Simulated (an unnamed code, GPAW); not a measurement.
# TiSe2 (model structure) sheet: optical absorption, part 2 of 2

Aim: how much light one layer of TiSe2 (model structure) absorbs, and at which energies. The cell was made here by substitution or stacking, whether or not such a phase is known. The cell is first relaxed with the unnamed code.

GPAW 26.7.0; DFT, PBE, plane-wave PAW (GPAW data sets), scalar-relativistic, RPA, optical limit.

So far: Set-up; Relaxation.

## (3) Ground state

The self-consistent density comes first; it also tells whether there is a gap, which decides the occupations and the need for a Drude term.

This step: DFT, PBE, plane-wave PAW (GPAW data sets), scalar-relativistic, ground state (GPAW 26.7.0).

The cell differs from the one that the last finished run ended in (c 29.815 → 18.803 Å).

gs.py reads:

```python
from ase import Atoms
from ase.dft.bandgap import bandgap
from gpaw import GPAW, PW, FermiDirac

atoms = Atoms(['Se', 'Se', 'Ti'],
              cell=[[3.537279766884, 0.000000002757, 0.000000000000],
                    [-1.768639885829, 3.063374137036, 0.000000000000],
                    [0.000000000000, 0.000000000000, 18.803164280000]],
              scaled_positions=[[0.666666666667, 0.333333333333, 0.582450214000],
                                [0.333333333333, 0.666666666667, 0.417549786000],
                                [1.000000000000, 1.000000000000, 0.500000000000]],
              pbc=[True, True, False])
atoms.calc = GPAW(mode=PW(500), xc='PBE', kpts={'size': (7, 7, 1), 'gamma': True},
                  occupations=FermiDirac(0.05), maxiter=150, txt='gs.txt')
print('energy (eV)', atoms.get_potential_energy())
print('Fermi level (eV)', atoms.calc.get_fermi_level())
print('valence electrons', atoms.calc.get_number_of_electrons())
print('gap (eV)', bandgap(atoms.calc, output=None)[0])
print('direct gap (eV)', bandgap(atoms.calc, direct=True, output=None)[0])
atoms.calc.write('gs.gpw')
```

Run with:

```
> OMP_NUM_THREADS=1 python gs.py
```

Numbers of over 12 decimals in the logs are rounded to 6 here.

The log of the run:

```text
__  _  _
 | _ |_)|_||  |
 |__||  | ||/\| - 26.7.0

Versions:
  Python: 3.12.14
  ASE:    3.29.0
  Numpy:  2.5.5
  Scipy:  1.18.1
  Libxc:  7.0.0

Input parameters:
  mode=PW(ecut=500.0),
  kpts=MonkhorstPack(size=(7, 7, 1), gamma=True),
  maxiter=150,
  occupations=Occupations(name='fermi-dirac', width=0.05, fixmagmom=False),
  xc=XC(name='PBE')

Diagonalizing LCAO Hamiltonian
Converting LCAO to pw mode

           Se
             Ti

        Se

Atoms  # Å, Bohr magnetons
|   | symbol |         x |        y |         z |    initial magnetic moments |
| 0 |     Se |  1.768640 | 1.021125 | 10.951907 | ( 0.0000,  0.0000,  0.0000) |
| 1 |     Se | -0.000000 | 2.042249 |  7.851257 | ( 0.0000,  0.0000,  0.0000) |
| 2 |     Ti |  1.768640 | 3.063374 |  9.401582 | ( 0.0000,  0.0000,  0.0000) |

Unit cell  # Å
| periodic |         x |        y |         z |   lengths |     angles |
|      yes |  3.537280 | 0.000000 |  0.000000 |  3.537280 |  90.000000 |
|      yes | -1.768640 | 3.063374 |  0.000000 |  3.537280 |  90.000000 |
|       no |  0.000000 | 0.000000 | 18.803164 | 18.803164 | 120.000000 |

Number of symmetries: 12
Symmetry operations  # r_c * U_cc + t_c -> r_c
|    | kind |            matrix            |
|  0 |  σ   |  1, 1, 0,  0,-1, 0,  0, 0, 1 |
|  1 |  S6  |  1, 1, 0, -1, 0, 0,  0, 0,-1 |
|  2 |  E   |  1, 0, 0,  0, 1, 0,  0, 0, 1 |
|  3 |  C2  |  1, 0, 0, -1,-1, 0,  0, 0,-1 |
|  4 |  C2  |  0, 1, 0,  1, 0, 0,  0, 0,-1 |
|  5 |  C3  |  0, 1, 0, -1,-1, 0,  0, 0, 1 |
|  6 |  S6  |  0,-1, 0,  1, 1, 0,  0, 0,-1 |
|  7 |  σ   |  0,-1, 0, -1, 0, 0,  0, 0, 1 |
|  8 |  σ   | -1, 0, 0,  1, 1, 0,  0, 0, 1 |
|  9 |  i   | -1, 0, 0,  0,-1, 0,  0, 0,-1 |
| 10 |  C3  | -1,-1, 0,  1, 0, 0,  0, 0, 1 |
| 11 |  C2  | -1,-1, 0,  0, 1, 0,  0, 0,-1 |

BZ-sampling:
  Number of BZ points: 49
  Number of IBZ points: 8

  Monkhorst-Pack size: [7, 7, 1]
  Monkhorst-Pack shift: [0, 0, 0]

K-points  # in reciprocal-cell coordinates
|   |                                coordinates |     weight |
| 0 | (  0.00000000,   0.00000000,   0.00000000) | 0.02040816 |
| 1 | (  0.14285714,   0.00000000,   0.00000000) | 0.12244898 |
| 2 | (  0.28571429,  -0.14285714,   0.00000000) | 0.12244898 |
| 3 | (  0.28571429,   0.00000000,   0.00000000) | 0.12244898 |
| 4 | (  0.42857143,  -0.14285714,   0.00000000) | 0.24489796 |
| 5 | (  0.42857143,   0.00000000,   0.00000000) | 0.12244898 |
| 6 | (  0.42857143,   0.28571429,   0.00000000) | 0.12244898 |
| 7 | (  0.42857143,   0.42857143,   0.00000000) | 0.12244898 |

Plane wave coefficients: 5209
Cutoff: 500.0 eV

Spin-components: 1 (collinear spins)
Bands:           19
Projectors:      16
Spin-degeneracy: 2
Datatype:        complex128

Parallelization:
  kpt:    1
  domain: 1
  band:   1

Density:
  Valence electrons: 24.0
  Components: 1
  Grid points: [20 20 98]
  Charge: 0.0  # |e|

Potential:
  Grid points: [20 20 98]

species:
  Se:
    name:    Selenium
    id:
    Z:       34.0
    valence: 6
    core:    28
    charge:  0.0  # [|e|]
    compensation charges:
      type: gauss
      rc: 0.27  # [Å]
      lmax: 2
    cutoffs:
      filter: 1.77  # [Å]
      core: 2.67  # [Å]
    projectors
    | kind |    occ | energy [eV] | rcut [Å] |
    |   4s |  2.000 |     -17.277 |    0.847 |
    |   4p |  4.000 |      -6.512 |    1.005 |
    |    s |        |       9.935 |    0.847 |
    |    p |        |      20.699 |    1.005 |
    |    d |        |       0.000 |    0.847 |

    Using partial waves for Se as LCAO basis

  Ti:
    name:    Titanium
    id:
    Z:       22.0
    valence: 12
    core:    10
    charge:  0.0  # [|e|]
    compensation charges:
      type: gauss
      rc: 0.38  # [Å]
      lmax: 2
    cutoffs:
      filter: 2.23  # [Å]
      core: 1.02  # [Å]
    projectors
    | kind |    occ | energy [eV] | rcut [Å] |
    |   3s |  2.000 |     -62.623 |    1.270 |
    |   4s |  2.000 |      -4.466 |    1.270 |
    |   3p |  6.000 |     -38.862 |    1.058 |
    |   4p |  0.000 |      -1.466 |    1.058 |
    |   3d |  2.000 |      -4.258 |    1.058 |
    |    d |        |      22.953 |    1.058 |

    Using partial waves for Ti as LCAO basis

Reference energy: -155431.078543  # eV

eigensolver:
  PPCG
  Converge bands: occupied
  niter=2

density mixing:
  MSR1-Mixer
  Pratt-step length: 0.05
  Maximum mixing coefficient: 0.75
  Old densities: 10
  SVD Regularization: 0.005
  Good broyden scale: 1.0
  Trust region scale: 1.0
  Backstep threshold: 4.0
  History deletion threshold: 6.0
  Fourier metric: weight=20.0, sigma=0.015

occupation numbers:
  Fermi-Dirac:
    width: 0.0500  # eV

poisson solver:
  ecut: 4000.0  # eV

xc functional:
  name: PBE with 2 nearest neighbor stencil

convergence criteria:
- Maximum [total energy] change in last 3 cyles: 0.0005 eV / valence electron
- Maximum integral of absolute [dens]ity change: 0.0001 electrons / valence electron
- Maximum integral of absolute [eigenst]ate change: 4e-08 eV^2 / valence electron
maximum number of iterations: 150

SCF iterations
|iter     |      energy | eigst |  dens |
|iter:   1||  -17.403329 | -0.07 |       |
|iter:   2||  -17.260673 | -2.11 | -1.11 |
|iter:   3||  -17.005271 | -1.82 | -1.19 |
|iter:   4||  -16.980069 | -2.26 | -1.44 |
|iter:   5||  -16.988434 | -2.92 | -1.78 |
|iter:   6||  -16.984943c| -3.57 | -2.18 |
|iter:   7||  -16.984970c| -4.60 | -3.06 |
|iter:   8||  -16.984973c| -5.27 | -3.50 |
|iter:   9||  -16.984974c| -5.87 | -4.27c|
|iter:  10||  -16.984974c| -6.33 | -4.86c|
|iter:  11||  -16.984974c| -6.81 | -5.47c|
|iter:  12||  -16.984974c| -7.24 | -6.01c|
|iter:  13||  -16.984974c| -7.55c| -6.31c|

Converged in 13 steps
Energy contributions relative to reference atoms: (reference = -155431.078543)

Energy contributions:
  Kinetic:          23.379391
  Coulomb:         -25.003007
  Zero:             -0.050293
  External:          0.000000
  Xc:              -15.306892
  Entropy:          -0.008347
  Spinorbit:         0.000000
  ----------------------------
  Free energy:     -16.989147
  Extrapolated:    -16.984974

dipole moment: (5.642838, 9.773682, 0.000139)  # |e|*Ang

Fermi level: -1.654
Eigenvalues  # (at kpt = [0.000, 0.000, 0.000])
| band index |      eig [eV] | occ [0-2] |
|          0 |       -59.267 |     2.000 |
|        ... |               |           |
|          2 |       -35.481 |     2.000 |
|          3 |       -35.481 |     2.000 |
|          4 |       -15.230 |     2.000 |
|          5 |       -14.315 |     2.000 |
|          6 |        -6.093 |     2.000 |
|          7 |        -3.793 |     2.000 |
|          8 |        -3.793 |     2.000 |
|          9 |        -3.034 |     2.000 |
|         10 |        -1.162 |     0.000 |
|         11 |        -1.162 |     0.000 |
|         12 |        -1.153 |     0.000 |
|         13 |        -1.153 |     0.000 |
|         14 |        -0.809 |     0.000 |
|         15 |         1.856 |     0.000 |
|         16 |         1.856 |     0.000 |
|         17 |         2.953 |     0.000 |
|         18 |         3.452 |     0.000 |

No gap
No difference between direct/indirect transitions
vacuum-level: 3.713  # V

--- standard output ---
energy (eV) -16.984974
Fermi level (eV) -1.654422
valence electrons 24.0
gap (eV) 0.0
direct gap (eV) 0.0
```

Numbers from this step:

* energy: -16.98 eV
* Fermi energy: -1.654 eV
* electrons: 24

There are states at the Fermi level within the smearing, so the occupations stay smeared and the carriers get a Drude term.

## (4) Bands for the response

At the fixed density, many empty bands are solved on the mesh of the response, since the spectrum sums over them.

This step: DFT, PBE, plane-wave PAW (GPAW data sets), scalar-relativistic, bands at fixed density (GPAW 26.7.0).

nscf.py reads:

```python
from ase.dft.bandgap import bandgap
from gpaw import GPAW, FermiDirac

calc = GPAW('gs.gpw').fixed_density(kpts={'size': (18, 18, 1), 'gamma': True}, nbands=54, convergence={'bands': 48},
                                    occupations=FermiDirac(0.05), txt='nscf.txt')
print('gap (eV)', bandgap(calc, output=None)[0])
print('direct gap (eV)', bandgap(calc, direct=True, output=None)[0])
print('top band over the Fermi level (eV)', min(calc.get_eigenvalues(kpt=k)[47] for k in range(len(calc.get_ibz_k_points()))) - calc.get_fermi_level())
calc.write('full.gpw', mode='all')
```

Run with:

```
> OMP_NUM_THREADS=1 python nscf.py
```

The log of the run:

```text
Diagonalizing LCAO Hamiltonian
Converting LCAO to pw mode
convergence criteria:
- Maximum integral of absolute [eigenst]ate change: 4e-08 eV^2 / valence electron
maximum number of iterations: 150

SCF iterations
|iter     |      energy | eigst |  dens |
|iter:   1||             | +3.49 |       |
|iter:   2||             | +2.08 |       |
|iter:   3||             | +1.16 |       |
|iter:   4||             | +0.03 |       |
|iter:   5||             | -1.00 |       |
|iter:   6||             | -1.91 |       |
|iter:   7||             | -2.75 |       |
|iter:   8||             | -3.58 |       |
|iter:   9||             | -4.32 |       |
|iter:  10||             | -5.01 |       |
|iter:  11||             | -5.58 |       |
|iter:  12||             | -6.07 |       |
|iter:  13||             | -6.55 |       |
|iter:  14||             | -6.96 |       |
|iter:  15||             | -7.38 |       |
|iter:  16||             | -7.78c|       |
SCF steps: 16
  __  _  _
 | _ |_)|_||  |
 |__||  | ||/\| - 26.7.0

Versions:
  Python: 3.12.14
  ASE:    3.29.0
  Numpy:  2.5.5
  Scipy:  1.18.1
  Libxc:  7.0.0

Input parameters:
  mode=PW(ecut=500.0),
  convergence={'bands': 48},
  gpts=array([20, 20, 98]),
  kpts=MonkhorstPack(size=(18, 18, 1), gamma=True),
  maxiter=150,
  nbands=54,
  occupations=Occupations(name='fermi-dirac', width=0.05, fixmagmom=False),
  parallel={},
  xc=XC(name='PBE')

--- standard output ---
gap (eV) 0.0
direct gap (eV) 0.0
top band over the Fermi level (eV) 17.495344
```

## (5) Dielectric function, RPA

Transitions between filled and empty bands, summed over the zone, give the optical response, so mesh, band count and broadening shape it.

The induced potential is part of this response.

This step: DFT, PBE, plane-wave PAW (GPAW data sets), scalar-relativistic, RPA, optical limit (GPAW 26.7.0).

df.py reads:

```python
from gpaw.response.df import DielectricFunction

df = DielectricFunction('full.gpw', frequencies={'type': 'nonlinear', 'domega0': 0.03, 'omega2': 8},
                        ecut=60,
                        eta=0.2,
                        nbands=48,
                        truncation='2D',
                        rate=0.1,
                        txt='df.txt')
for direction in ['x', 'z']:
    df.get_polarizability(xc='RPA', direction=direction, filename=f'df_{direction}.csv')
```

Run with:

```
> OMP_NUM_THREADS=1 python df.py
```

The log of the run:

```text
Using integrator: PointIntegrator
NonLinearFrequencyDescriptor(from 0.000 to 78.754 eV, 518 points)
Nonperiodic BCs:  [False False  True]
Using integrator: PointIntegrator
NonLinearFrequencyDescriptor(from 0.000 to 78.754 eV, 518 points)
Nonperiodic BCs:  [False False  True]
Using integrator: PointIntegrator

Calculating chi0 body with:
    Ground state adapter containing:
    Number of spins: 1
    Number of kpoints: 324
    Number of irreducible kpoints: 37
    Number of completely occupied states: 10
    Number of partially occupied states: 14

    Linear response parametrization:
    q_c: [0.0, 0.0, 0.0]
    Number of frequency points: 518
    Planewave cutoff: 60.0
    Number of bands: 48
    Number of planewaves: 215
    Broadening (eta): 0.2

Integrating chi0 body.

Symmetries of q_c:
    Direct symmetries (Uq -> q): 12
    Indirect symmetries (TUq -> q): 0
In total 12 allowed symmetries.

37 groups of equivalent kpoints. 88.580247% reduction.

Integral kind: spectral function

Calculating chi0 optical extensions with:
    Ground state adapter containing:
    Number of spins: 1
    Number of kpoints: 324
    Number of irreducible kpoints: 37
    Number of completely occupied states: 10
    Number of partially occupied states: 14

    Linear response parametrization:
    Number of frequency points: 518
    Planewave cutoff: 60.0
    Number of bands: 48
    Number of planewaves: 215
    Broadening (eta): 0.2
Integrating chi0 head and wings.

Symmetries of q_c:
    Direct symmetries (Uq -> q): 12
    Indirect symmetries (TUq -> q): 0
In total 12 allowed symmetries.

37 groups of equivalent kpoints. 88.580247% reduction.

Integral kind: spectral function wings

Calculating drude chi0 with:
    Number of frequency points:518
    Plasma frequency decay rate: 0.1 eV

    Ground state adapter containing:
    Number of spins: 1
    Number of kpoints: 324
    Number of irreducible kpoints: 37
    Number of completely occupied states: 10
    Number of partially occupied states: 14

Symmetries of q_c:
    Direct symmetries (Uq -> q): 12
    Indirect symmetries (TUq -> q): 0
In total 12 allowed symmetries.

37 groups of equivalent kpoints. 88.580247% reduction.

Integral kind: intraband
Plasma frequency:
[[1.71+0.j 0.  -0.j 0.  +0.j]
 [0.  -0.j 1.71+0.j 0.  +0.j]
 [0.  +0.j 0.  +0.j 0.  -0.j]]
```

Read-outs, printed or worked out from the files:

```
strongest absorbance peak : 3.639 eV
peak absorbance           : 11.45 %
```

Absorbance of the free sheet, E ∥ x against photon energy; read off at these points:

```csv
photon energy (eV),"absorbance of the free sheet, E ∥ x (%)"
0.50,3.15
1.00,7.33
1.18,9.18
1.50,8.03
2.00,4.08
2.50,5.23
3.00,6.02
3.50,10.7
3.64,11.4
4.00,10.3
4.50,10.6
5.00,9.22
5.50,7.14
6.00,4.77
6.50,3.80
7.00,4.64
7.50,6.74
8.00,7.55
8.50,8.53
9.00,9.38
9.50,10.3
10.00,9.86
10.50,8.24
11.00,7.14
11.50,6.82
12.00,7.06
12.50,6.75
13.00,5.88
13.50,5.63
14.00,5.98
14.50,5.40
```

The Im polarisability per area has structure finer than the step of the table below, so its rows give means over 0.5 eV, whole bins alone (the curve runs from 0.305 to 15.0 eV). Peaks (eV: height): E ∥ x 1.11: 13.9, 3.59: 5.65; E ∥ z 7.79: 0.112, 12.02: 0.228.

Im polarisability per area against photon energy; means over each step:

```csv
photon energy (eV),E ∥ x (Å),E ∥ z (Å)
1.0,12.0,0.00105
1.5,8.68,0.00197
2.0,3.57,0.00460
2.5,3.42,0.00803
3.0,3.51,0.00664
3.5,5.15,0.00836
4.0,4.61,0.0111
4.5,4.07,0.0117
5.0,3.24,0.0137
5.5,2.22,0.0219
6.0,1.35,0.0565
6.5,0.997,0.0602
7.0,1.12,0.0777
7.5,1.48,0.0938
8.0,1.57,0.105
8.5,1.70,0.0862
9.0,1.80,0.0764
9.5,1.88,0.0964
10.0,1.73,0.137
10.5,1.37,0.147
11.0,1.11,0.182
11.5,1.01,0.206
12.0,0.991,0.221
12.5,0.908,0.222
13.0,0.763,0.209
13.5,0.704,0.196
14.0,0.703,0.194
14.5,0.629,0.208
```

Table of Re polarisability per area by photon energy:

```csv
photon energy (eV),E ∥ x (Å),E ∥ z (Å)
0.5,-3.64,0.387
1.0,5.69,0.388
1.5,-2.36,0.391
2.0,-0.252,0.395
2.5,1.29,0.395
3.0,2.00,0.399
3.5,1.82,0.406
4.0,-0.194,0.412
4.5,-0.619,0.420
5.0,-1.51,0.433
5.5,-1.67,0.454
6.0,-1.12,0.468
6.5,-0.567,0.454
7.0,0.118,0.473
7.5,0.0745,0.463
8.0,0.107,0.440
8.5,0.0110,0.442
9.0,-0.140,0.466
9.5,-0.370,0.510
10.0,-0.710,0.511
10.5,-0.962,0.510
11.0,-0.780,0.518
11.5,-0.731,0.503
12.0,-0.658,0.489
12.5,-0.754,0.478
13.0,-0.730,0.465
13.5,-0.623,0.495
14.0,-0.651,0.515
14.5,-0.615,0.576
```

## (6) What came out

| Item | Value |
| --- | --- |
| strongest absorbance peak | 3.64 eV |
| peak absorbance | 11.4 % |

At this level (PBE, RPA) the TiSe2 sheet is metallic or nearly so and absorbs 4.5 % of green light at normal incidence. In the base run the highest peak of the absorbance, the carriers’ rise at the lowest energies apart, is 11.4 % of normally incident light, at 3.64 eV (E ∥ x, up to 15 eV). The carriers' damping of 0.1 eV is typed, not computed; it shapes the response at the lowest energies. The run has no spin polarisation; magnetic order or correlation, untested here, could change the spectrum. The sum runs over mesh points, so small or evenly spaced maxima can still be ripples of the mesh. GPAW gives the polarisability directly, with the Coulomb interaction cut off across the sheet. In this version of GPAW the matrix elements of the optical limit are incomplete, which can lower ε − 1 by up to a tenth where first-row anions or d states rule, and shift it by more in d metals. GPAW's carrier term has the form −ωp²/(ω + i·rate)², which damps like twice the rate and fails at low energy, so the curves leave the lowest energies out.

[Machine, clock and banner lines and Python warnings are left out of the logs.]

[Logs are printed without paths, hosts, clocks, repeated set-up lines and the standing remarks that a program may print on its own settings, such as how far it seeks lower states.]

[Hosts, paths, dates, database ids (printed as entryN), source tags and the programs' standing remarks are cut or masked in the printed files.]
